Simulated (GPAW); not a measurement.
Two runs on AlGaN2 (P-4m2).

```xyz
4
Lattice="3.1409 0.0000 0.0000 0.0000 3.1409 0.0000 0.0000 0.0000 4.4238" Properties=species:S:1:pos:R:3 pbc="T T T"
Al    1.5704    1.5704    2.2119
Ga    0.0000    0.0000    0.0000
N     1.5704    0.0000    3.2660
N     0.0000    1.5704    1.1579
```

The cell and positions are those that the Materials Project relaxed with its own functionals (PBE, PBE+U or r2SCAN), kept fixed.

The first (GPAW, G0W0 on LDA, PAW, 4×4×4 mesh, 130 bands, screening to 120 eV, Godby-Needs plasmon pole) moved the gap on the mesh from 2.93 eV to 4.45 eV.

What gap does the second give (GPAW, one-shot Hartree-Fock on LDA, PAW, 4×4×4 mesh, static)?

11.16 eV, that is +6.71 eV from the first. Without screening, exchange opens the gap far too much.

The 4×4×4 mesh is coarse for this cell, which bears on the long-range parts of exchange and screening.

Measured cost of this study's runs, whether or not they are used above (GPAW, AlGaN2, 4 atoms, cutoff 600 eV), all on 4 MPI ranks of Arm Neoverse V2, shared host:

| run | level | k-mesh | bands | screening cutoff | frequencies | wall time |
| --- | --- | --- | --- | --- | --- | --- |
| SCF | LDA | 8×8×6 | – | – | – | 6.6 s |
| states at fixed density | LDA | 4×4×4 | 290 | – | – | 18 s |
| G0W0 | LDA | 4×4×4 | 130 | 120 eV | plasmon pole | 30 s |
| hybrid levels | Hartree-Fock on LDA | 4×4×4 | – | – | – | 2.3 s |

Each time is that of one step. Some steps read the files of earlier runs, which need not all be listed here.

[Paths, hosts, dates, memory and timing lines, banners, echoed tables and standing remarks are left out of the program output.]

[Logs are printed without paths, hosts, clocks, repeated set-up lines and the standing remarks that a program may print on its own settings, such as how far it seeks lower states.]

[Runs of the session that timed out or met a known fault of the program may be left out.]

[Hosts, paths, dates, database ids (printed as entryN), source tags and the programs' standing remarks are cut or masked in the printed files.]
